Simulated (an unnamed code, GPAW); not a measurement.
# Optical response of a layer of MnSe2 (model structure), part 2 of 2

Aim: how much light one layer of MnSe2 (model structure) absorbs, and at which energies. The cell was made here by substitution or stacking, whether or not such a phase is known. The cell is first relaxed with the unnamed code.

GPAW 26.7.0; DFT, LDA, plane-wave PAW (GPAW data sets), scalar-relativistic, RPA, optical limit.

So far: Set-up; Relaxation.

### Step 3. Ground state

First the ground state: is it a metal or has it a gap?

This step: DFT, LDA, plane-wave PAW (GPAW data sets), scalar-relativistic, ground state (GPAW 26.7.0).

The cell differs from the one that the last finished run ended in (c 29.433 → 18.614 Å).

gs.py reads:

```python
from ase import Atoms
from ase.dft.bandgap import bandgap
from gpaw import GPAW, PW, FermiDirac

atoms = Atoms(['Se', 'Se', 'Mn'],
              cell=[[3.301358413909, -0.000000002707, 0.000000000000],
                    [1.650679209298, 2.859060252089, 0.000000000000],
                    [0.000000000000, 0.000000000000, 18.614127910000]],
              scaled_positions=[[0.000000000000, 0.000000000000, 0.578225677200],
                                [0.666666666667, 0.666666666667, 0.421774322800],
                                [0.333333333333, 0.333333333333, 0.500000000000]],
              pbc=[True, True, False])
atoms.set_initial_magnetic_moments([0.0, 0.0, 4.0])
atoms.calc = GPAW(mode=PW(500), xc='LDA', kpts={'size': (8, 8, 1), 'gamma': True},
                  occupations=FermiDirac(0.05), maxiter=150, txt='gs.txt')
print('energy (eV)', atoms.get_potential_energy())
print('Fermi level (eV)', atoms.calc.get_fermi_level())
print('valence electrons', atoms.calc.get_number_of_electrons())
print('gap (eV)', bandgap(atoms.calc, output=None)[0])
print('direct gap (eV)', bandgap(atoms.calc, direct=True, output=None)[0])
print('moments', atoms.get_magnetic_moments().round(3).tolist())
atoms.calc.write('gs.gpw')
```

The run is started by

```bash
> OMP_NUM_THREADS=1 python gs.py
```

Numbers of over 12 decimals in the logs are rounded to 6 here.

Log:

```text
__  _  _
 | _ |_)|_||  |
 |__||  | ||/\| - 26.7.0

Versions:
  Python: 3.12.14
  ASE:    3.29.0
  Numpy:  2.5.5
  Scipy:  1.18.1
  Libxc:  7.0.0

Input parameters:
  mode=PW(ecut=500.0),
  kpts=MonkhorstPack(size=(8, 8, 1), gamma=True),
  maxiter=150,
  occupations=Occupations(name='fermi-dirac', width=0.05, fixmagmom=False),
  xc=XC(name='LDA')

Diagonalizing LCAO Hamiltonian
Converting LCAO to pw mode

       Se
            Mn
                 Se

Atoms  # Å, Bohr magnetons
|   | symbol |        x |        y |         z |    initial magnetic moments |
| 0 |     Se | 0.000000 | 0.000000 | 10.763167 | ( 0.0000,  0.0000,  0.0000) |
| 1 |     Se | 3.301358 | 1.906040 |  7.850961 | ( 0.0000,  0.0000,  0.0000) |
| 2 |     Mn | 1.650679 | 0.953020 |  9.307064 | ( 0.0000,  0.0000,  4.0000) |

Unit cell  # Å
| periodic |        x |         y |         z |   lengths |    angles |
|      yes | 3.301358 | -0.000000 |  0.000000 |  3.301358 | 90.000000 |
|      yes | 1.650679 |  2.859060 |  0.000000 |  3.301358 | 90.000000 |
|       no | 0.000000 |  0.000000 | 18.614128 | 18.614128 | 60.000000 |

Number of symmetries: 6
Symmetry operations  # r_c * U_cc + t_c -> r_c
|   | kind |            matrix            |
| 0 |  E   |  1, 0, 0,  0, 1, 0,  0, 0, 1 |
| 1 |  σ   |  1,-1, 0,  0,-1, 0,  0, 0, 1 |
| 2 |  σ   |  0, 1, 0,  1, 0, 0,  0, 0, 1 |
| 3 |  C3  |  0,-1, 0,  1,-1, 0,  0, 0, 1 |
| 4 |  C3  | -1, 1, 0, -1, 0, 0,  0, 0, 1 |
| 5 |  σ   | -1, 0, 0, -1, 1, 0,  0, 0, 1 |

BZ-sampling:
  Number of BZ points: 64
  Number of IBZ points: 10

  Monkhorst-Pack size: [8, 8, 1]
  Monkhorst-Pack shift: [0.0625, 0.0625, 0.0]

K-points  # in reciprocal-cell coordinates
|   |                                coordinates |     weight |
| 0 | (  0.00000000,   0.00000000,   0.00000000) | 0.01562500 |
| 1 | (  0.12500000,   0.12500000,   0.00000000) | 0.09375000 |
| 2 | (  0.25000000,   0.12500000,   0.00000000) | 0.09375000 |
| 3 | (  0.25000000,   0.25000000,   0.00000000) | 0.09375000 |
| 4 | (  0.37500000,  -0.25000000,   0.00000000) | 0.09375000 |
| 5 | (  0.37500000,   0.25000000,   0.00000000) | 0.18750000 |
| 6 | (  0.37500000,   0.37500000,   0.00000000) | 0.09375000 |
| 7 | (  0.50000000,   0.25000000,   0.00000000) | 0.09375000 |
| 8 | (  0.50000000,   0.37500000,   0.00000000) | 0.18750000 |
| 9 | (  0.50000000,   0.50000000,   0.00000000) | 0.04687500 |

Plane wave coefficients: 4506
Cutoff: 500.0 eV

Spin-components: 2 (collinear spins)
Bands:           21
Projectors:      16
Spin-degeneracy: 1
Datatype:        complex128

Parallelization:
  kpt:    1
  domain: 1
  band:   1

Density:
  Valence electrons: 27.0
  Components: 2
  Grid points: [18 18 96]
  Charge: 0.0  # |e|

Potential:
  Grid points: [18 18 96]

species:
  Se:
    name:    Selenium
    id:
    Z:       34.0
    valence: 6
    core:    28
    charge:  0.0  # [|e|]
    compensation charges:
      type: gauss
      rc: 0.27  # [Å]
      lmax: 2
    cutoffs:
      filter: 1.77  # [Å]
      core: 2.67  # [Å]
    projectors
    | kind |    occ | energy [eV] | rcut [Å] |
    |   4s |  2.000 |     -17.472 |    0.847 |
    |   4p |  4.000 |      -6.656 |    1.005 |
    |    s |        |       9.739 |    0.847 |
    |    p |        |      20.555 |    1.005 |
    |    d |        |       0.000 |    0.847 |

    Using partial waves for Se as LCAO basis

  Mn:
    name:    Manganese
    id:
    Z:       25.0
    valence: 15
    core:    10
    charge:  0.0  # [|e|]
    compensation charges:
      type: gauss
      rc: 0.38  # [Å]
      lmax: 2
    cutoffs:
      filter: 2.14  # [Å]
      core: 0.86  # [Å]
    projectors
    | kind |    occ | energy [eV] | rcut [Å] |
    |   3s |  2.000 |     -85.387 |    1.275 |
    |   4s |  2.000 |      -5.282 |    1.275 |
    |   3p |  6.000 |     -54.493 |    1.281 |
    |   4p |  0.000 |      -1.471 |    1.281 |
    |   3d |  5.000 |      -7.009 |    1.138 |
    |    d |        |      20.203 |    1.138 |

    Using partial waves for Mn as LCAO basis

Reference energy: -163489.819255  # eV

eigensolver:
  PPCG
  Converge bands: occupied
  niter=2

density mixing:
  MSR1-Mixer
  Pratt-step length: 0.05
  Maximum mixing coefficient: 0.75
  Old densities: 10
  SVD Regularization: 0.005
  Good broyden scale: 1.0
  Trust region scale: 1.0
  Backstep threshold: 4.0
  History deletion threshold: 6.0
  Fourier metric: weight=20.0, sigma=0.015

occupation numbers:
  Fermi-Dirac:
    width: 0.0500  # eV

poisson solver:
  ecut: 4000.0  # eV

xc functional:
  name: None

convergence criteria:
- Maximum [total energy] change in last 3 cyles: 0.0005 eV / valence electron
- Maximum integral of absolute [dens]ity change: 0.0001 electrons / valence electron
- Maximum integral of absolute [eigenst]ate change: 4e-08 eV^2 / valence electron
maximum number of iterations: 150

SCF iterations
|iter     |      energy | eigst |  dens |  magmom |
|iter:   1||  -20.277843 | +0.18 |       |  +4.0030|
|iter:   2||  -20.081292 | -0.94 | -0.91 |  +3.9248|
|iter:   3||  -20.032230 | -1.53 | -1.03 |  +3.6534|
|iter:   4||  -20.121864 | -2.12 | -1.18 |  +3.1625|
|iter:   5||  -20.179601 | -2.38 | -1.43 |  +2.6564|
|iter:   6||  -20.189469 | -3.13 | -1.98 |  +2.4924|
|iter:   7||  -20.191030c| -3.47 | -2.15 |  +2.4497|
|iter:   8||  -20.191079c| -4.28 | -2.81 |  +2.4609|
|iter:   9||  -20.191094c| -4.72 | -3.38 |  +2.4669|
|iter:  10||  -20.191094c| -5.16 | -4.24c|  +2.4672|
|iter:  11||  -20.191094c| -5.48 | -4.67c|  +2.4674|
|iter:  12||  -20.191094c| -5.85 | -5.43c|  +2.4674|
|iter:  13||  -20.191094c| -6.16 | -5.86c|  +2.4674|
|iter:  14||  -20.191094c| -6.57 | -6.10c|  +2.4674|
|iter:  15||  -20.191094c| -6.95 | -6.14c|  +2.4674|
|iter:  16||  -20.191094c| -7.35 | -6.41c|  +2.4674|
|iter:  17||  -20.191094c| -7.61c| -6.62c|  +2.4674|

Converged in 17 steps
Energy contributions relative to reference atoms: (reference = -163489.819255)

Energy contributions:
  Kinetic:          22.331217
  Coulomb:         -20.754147
  Zero:              0.130606
  External:          0.000000
  Xc:              -21.891732
  Entropy:          -0.014078
  Spinorbit:         0.000000
  ----------------------------
  Free energy:     -20.198133
  Extrapolated:    -20.191094

dipole moment: (-17.785416, -10.268415, 0.000140)  # |e|*Ang

Total magnetic moment: (0.000000, 0.000000, 2.467432)

Local magnetic moments
|        x |        y |         z |
| 0.000000 | 0.000000 | -0.031643 |  # Se   0
| 0.000000 | 0.000000 | -0.031643 |  # Se   1
| 0.000000 | 0.000000 |  2.423798 |  # Mn   2

Fermi level: -1.323
Eigenvalues  # (at kpt = [0.000, 0.000, 0.000])
| band index |      eig [eV] | occ [0-1] |      eig [eV] | occ [0-1] |
|          0 |       -81.315 |     1.000 |       -78.731 |     1.000 |
|        ... |               |           |               |           |
|          5 |       -15.028 |     1.000 |       -15.022 |     1.000 |
|          6 |        -7.084 |     1.000 |        -6.707 |     1.000 |
|          7 |        -4.959 |     1.000 |        -3.815 |     1.000 |
|          8 |        -4.959 |     1.000 |        -3.815 |     1.000 |
|          9 |        -3.471 |     1.000 |        -3.193 |     1.000 |
|         10 |        -3.469 |     1.000 |        -1.404 |     0.835 |
|         11 |        -3.221 |     1.000 |        -1.404 |     0.835 |
|         12 |        -2.974 |     1.000 |        -1.031 |     0.003 |
|         13 |        -0.498 |     0.000 |        -0.488 |     0.000 |
|         14 |        -0.498 |     0.000 |        -0.488 |     0.000 |
|         15 |         1.378 |     0.000 |         2.137 |     0.000 |
|         16 |         1.378 |     0.000 |         2.137 |     0.000 |
|         17 |         3.093 |     0.000 |         3.188 |     0.000 |
|         18 |         3.628 |     0.000 |         3.643 |     0.000 |
|         19 |         4.196 |     0.000 |         4.230 |     0.000 |
|         20 |         5.144 |     0.000 |         5.266 |     0.000 |

No gap
No difference between direct/indirect transitions
vacuum-level: 3.961  # V

--- standard output ---
energy (eV) -20.191094
Fermi level (eV) -1.323199
valence electrons 27.0
gap (eV) 0.0
direct gap (eV) 0.0
moments [-0.032, -0.032, 2.424]
```

This step gave:

| Item | Value |
| --- | --- |
| energy | -20.19 eV |
| Fermi energy | -1.323 eV |
| electrons | 27 |
| site moments | -0.032, -0.032, 2.424 μB |

There are states at the Fermi level within the smearing, so the occupations stay smeared and the carriers get a Drude term.

### Step 4. Bands for the response

The response needs many more empty bands than the density does.

This step: DFT, LDA, plane-wave PAW (GPAW data sets), scalar-relativistic, bands at fixed density (GPAW 26.7.0).

nscf.py reads:

```python
from ase.dft.bandgap import bandgap
from gpaw import GPAW, FermiDirac

calc = GPAW('gs.gpw').fixed_density(kpts={'size': (30, 30, 1), 'gamma': True}, nbands=53, convergence={'bands': 47},
                                    occupations=FermiDirac(0.05), txt='nscf.txt')
print('gap (eV)', bandgap(calc, output=None)[0])
print('direct gap (eV)', bandgap(calc, direct=True, output=None)[0])
print('top band over the Fermi level (eV)', min(calc.get_eigenvalues(kpt=k)[46] for k in range(len(calc.get_ibz_k_points()))) - calc.get_fermi_level())
calc.write('full.gpw', mode='all')
```

The run is started by

```bash
> OMP_NUM_THREADS=1 python nscf.py
```

Log:

```text
Diagonalizing LCAO Hamiltonian
Converting LCAO to pw mode
convergence criteria:
- Maximum integral of absolute [eigenst]ate change: 4e-08 eV^2 / valence electron
maximum number of iterations: 150

SCF iterations
|iter     |      energy | eigst |  dens |  magmom |
|iter:   1||             | +3.47 |       |  +2.4674|
|iter:   2||             | +2.12 |       |  +2.4674|
|iter:   3||             | +1.28 |       |  +2.4674|
|iter:   4||             | +0.22 |       |  +2.4674|
|iter:   5||             | -0.69 |       |  +2.4674|
|iter:   6||             | -1.60 |       |  +2.4674|
|iter:   7||             | -2.39 |       |  +2.4674|
|iter:   8||             | -3.21 |       |  +2.4674|
|iter:   9||             | -3.94 |       |  +2.4674|
|iter:  10||             | -4.70 |       |  +2.4674|
|iter:  11||             | -5.38 |       |  +2.4674|
|iter:  12||             | -6.08 |       |  +2.4674|
|iter:  13||             | -6.66 |       |  +2.4674|
|iter:  14||             | -7.19 |       |  +2.4674|
|iter:  15||             | -7.63c|       |  +2.4674|
SCF steps: 15
  __  _  _
 | _ |_)|_||  |
 |__||  | ||/\| - 26.7.0

Versions:
  Python: 3.12.14
  ASE:    3.29.0
  Numpy:  2.5.5
  Scipy:  1.18.1
  Libxc:  7.0.0

Input parameters:
  mode=PW(ecut=500.0),
  convergence={'bands': 47},
  gpts=array([18, 18, 96]),
  kpts=MonkhorstPack(size=(30, 30, 1), gamma=True),
  maxiter=150,
  nbands=53,
  occupations=Occupations(name='fermi-dirac', width=0.05, fixmagmom=False),
  parallel={},
  xc=XC(name='LDA')

--- standard output ---
gap (eV) 0.0
direct gap (eV) 0.0
top band over the Fermi level (eV) 17.686886
```

### Step 5. Dielectric function, RPA

Local fields let the induced charge screen the field inside the cell, which as a rule lowers ε, most along directions where the density is uneven.

This step: DFT, LDA, plane-wave PAW (GPAW data sets), scalar-relativistic, RPA, optical limit (GPAW 26.7.0).

df.py reads:

```python
from gpaw.response.df import DielectricFunction

df = DielectricFunction('full.gpw', frequencies={'type': 'nonlinear', 'domega0': 0.03, 'omega2': 8},
                        ecut=30,
                        eta=0.1,
                        nbands=47,
                        truncation='2D',
                        rate=0.05,
                        txt='df.txt')
for direction in ['x', 'z']:
    df.get_polarizability(xc='RPA', direction=direction, filename=f'df_{direction}.csv')
```

The run is started by

```bash
> OMP_NUM_THREADS=1 python df.py
```

Log:

```text
Using integrator: PointIntegrator
NonLinearFrequencyDescriptor(from 0.000 to 102.839 eV, 543 points)
Nonperiodic BCs:  [False False  True]
Using integrator: PointIntegrator
NonLinearFrequencyDescriptor(from 0.000 to 102.839 eV, 543 points)
Nonperiodic BCs:  [False False  True]
Using integrator: PointIntegrator

Calculating chi0 body with:
    Ground state adapter containing:
    Number of spins: 2
    Number of kpoints: 900
    Number of irreducible kpoints: 91
    Number of completely occupied states: 10
    Number of partially occupied states: 16

    Linear response parametrization:
    q_c: [0.0, 0.0, 0.0]
    Number of frequency points: 543
    Planewave cutoff: 30.0
    Number of bands: 47
    Number of planewaves: 83
    Broadening (eta): 0.1

Integrating chi0 body.

Symmetries of q_c:
    Direct symmetries (Uq -> q): 6
    Indirect symmetries (TUq -> q): 6
In total 12 allowed symmetries.

91 groups of equivalent kpoints. 89.888889% reduction.

Integral kind: spectral function

Calculating chi0 optical extensions with:
    Ground state adapter containing:
    Number of spins: 2
    Number of kpoints: 900
    Number of irreducible kpoints: 91
    Number of completely occupied states: 10
    Number of partially occupied states: 16

    Linear response parametrization:
    Number of frequency points: 543
    Planewave cutoff: 30.0
    Number of bands: 47
    Number of planewaves: 83
    Broadening (eta): 0.1
Integrating chi0 head and wings.

Symmetries of q_c:
    Direct symmetries (Uq -> q): 6
    Indirect symmetries (TUq -> q): 6
In total 12 allowed symmetries.

91 groups of equivalent kpoints. 89.888889% reduction.

Integral kind: spectral function wings

Calculating drude chi0 with:
    Number of frequency points:543
    Plasma frequency decay rate: 0.05 eV

    Ground state adapter containing:
    Number of spins: 2
    Number of kpoints: 900
    Number of irreducible kpoints: 91
    Number of completely occupied states: 10
    Number of partially occupied states: 16

Symmetries of q_c:
    Direct symmetries (Uq -> q): 6
    Indirect symmetries (TUq -> q): 6
In total 12 allowed symmetries.

91 groups of equivalent kpoints. 89.888889% reduction.

Integral kind: intraband
Plasma frequency:
[[2.19+0.j 0.  +0.j 0.  +0.j]
 [0.  +0.j 2.19+0.j 0.  -0.j]
 [0.  +0.j 0.  +0.j 0.05+0.j]]
```

This step gave:

* strongest absorbance peak: 3.342 eV
* peak absorbance: 12.38 %

The absorbance of the free sheet, E ∥ x has structure finer than the step of the table below, so its rows give means over 0.5 eV, whole bins alone (the curve runs from 0.305 to 17.6 eV). Peaks (eV: height): 1.31: 7.27, 2.59: 10.4, 3.34: 12.4, 10.45: 11.2.

Table of absorbance of the free sheet, E ∥ x by photon energy; means over each step:

photon energy (eV), absorbance of the free sheet, E ∥ x (%) and a bar from the least value:
```
      1.0        5.6 ####
      1.5        6.3 ########
      2.0        6.4 ########
      2.5        9.8 #######################
      3.0        9.9 #######################
      3.5       11.3 ##############################
      4.0        9.0 ###################
      4.5        9.1 ####################
      5.0        7.1 ###########
      5.5        6.8 ##########
      6.0        6.4 ########
      6.5        6.2 #######
      7.0        6.6 #########
      7.5        7.4 ############
      8.0        8.2 ################
      8.5        8.0 ###############
      9.0        9.3 #####################
      9.5        9.6 ######################
     10.0       10.4 ##########################
     10.5       11.1 #############################
     11.0        9.9 ########################
     11.5        8.5 #################
     12.0        7.8 ##############
     12.5        7.4 ############
     13.0        7.0 ###########
     13.5        6.1 ######
     14.0        5.7 #####
     14.5        5.5 ####
     15.0        5.0 #
     15.5        4.6 
     16.0        5.0 ##
     16.5        5.2 ##
     17.0        5.3 ###
```

The Im polarisability per area has structure finer than the step of the table below, so its rows give means over 1 eV, whole bins alone (the curve runs from 0.305 to 17.6 eV). Peaks (eV: height): E ∥ x 2.4: 7.22, 3.3: 6.67; E ∥ z 8.3: 0.135.

The Im polarisability per area by photon energy; means over each step:

| photon energy (eV) | E ∥ x (Å) | E ∥ z (Å) |
| --- | --- | --- |
| 1 | 10.3 | 0.00774 |
| 2 | 5.91 | 0.0177 |
| 3 | 6.14 | 0.0195 |
| 4 | 4.15 | 0.0136 |
| 5 | 2.61 | 0.0138 |
| 6 | 1.81 | 0.0538 |
| 7 | 1.58 | 0.101 |
| 8 | 1.73 | 0.118 |
| 9 | 1.75 | 0.0949 |
| 10 | 1.84 | 0.0913 |
| 11 | 1.58 | 0.132 |
| 12 | 1.12 | 0.177 |
| 13 | 0.901 | 0.192 |
| 14 | 0.688 | 0.203 |
| 15 | 0.553 | 0.194 |
| 16 | 0.512 | 0.246 |
| 17 | 0.509 | 0.308 |

Re polarisability per area against photon energy:

| photon energy (eV) | E ∥ x (Å) | E ∥ z (Å) |
| --- | --- | --- |
| 1 | 0.0295 | 0.395 |
| 2 | 2.21 | 0.392 |
| 3 | 0.551 | 0.395 |
| 4 | -1.26 | 0.404 |
| 5 | -1.23 | 0.427 |
| 6 | -0.802 | 0.480 |
| 7 | -0.334 | 0.438 |
| 8 | -0.266 | 0.431 |
| 9 | -0.0968 | 0.404 |
| 10 | -0.364 | 0.467 |
| 11 | -0.975 | 0.472 |
| 12 | -0.986 | 0.487 |
| 13 | -0.859 | 0.451 |
| 14 | -0.765 | 0.468 |
| 15 | -0.703 | 0.502 |
| 16 | -0.562 | 0.563 |
| 17 | -0.597 | 0.608 |

### Step 6. Outcome

| Quantity | Value |
| --- | --- |
| strongest absorbance peak | 3.34 eV |
| peak absorbance | 12.4 % |

At this level (LDA, RPA) the MnSe2 sheet is metallic or nearly so and absorbs 8.5 % of green light at normal incidence. In the base run the highest peak of the absorbance, the carriers’ rise at the lowest energies apart, is 12.4 % of normally incident light, at 3.34 eV (E ∥ x, up to 18 eV). The carriers' damping of 0.05 eV is typed, not computed; it shapes the response at the lowest energies. The magnetic state comes from one start and need not be the lowest. The sum runs over mesh points, so small or evenly spaced maxima can still be ripples of the mesh. The curves end at 18 eV, about where the summed bands run out. GPAW gives the polarisability directly, with the Coulomb interaction cut off across the sheet. In this version of GPAW the matrix elements of the optical limit are incomplete, which can lower ε − 1 by up to a tenth where first-row anions or d states rule, and shift it by more in d metals. GPAW's carrier term has the form −ωp²/(ω + i·rate)², which damps like twice the rate and fails at low energy, so the curves leave the lowest energies out.

[Machine, clock and banner lines and Python warnings are left out of the logs.]

[Logs are printed without paths, hosts, clocks, repeated set-up lines and the standing remarks that a program may print on its own settings, such as how far it seeks lower states.]

[Hosts, paths, dates, database ids (printed as entryN), source tags and the programs' standing remarks are cut or masked in the printed files.]
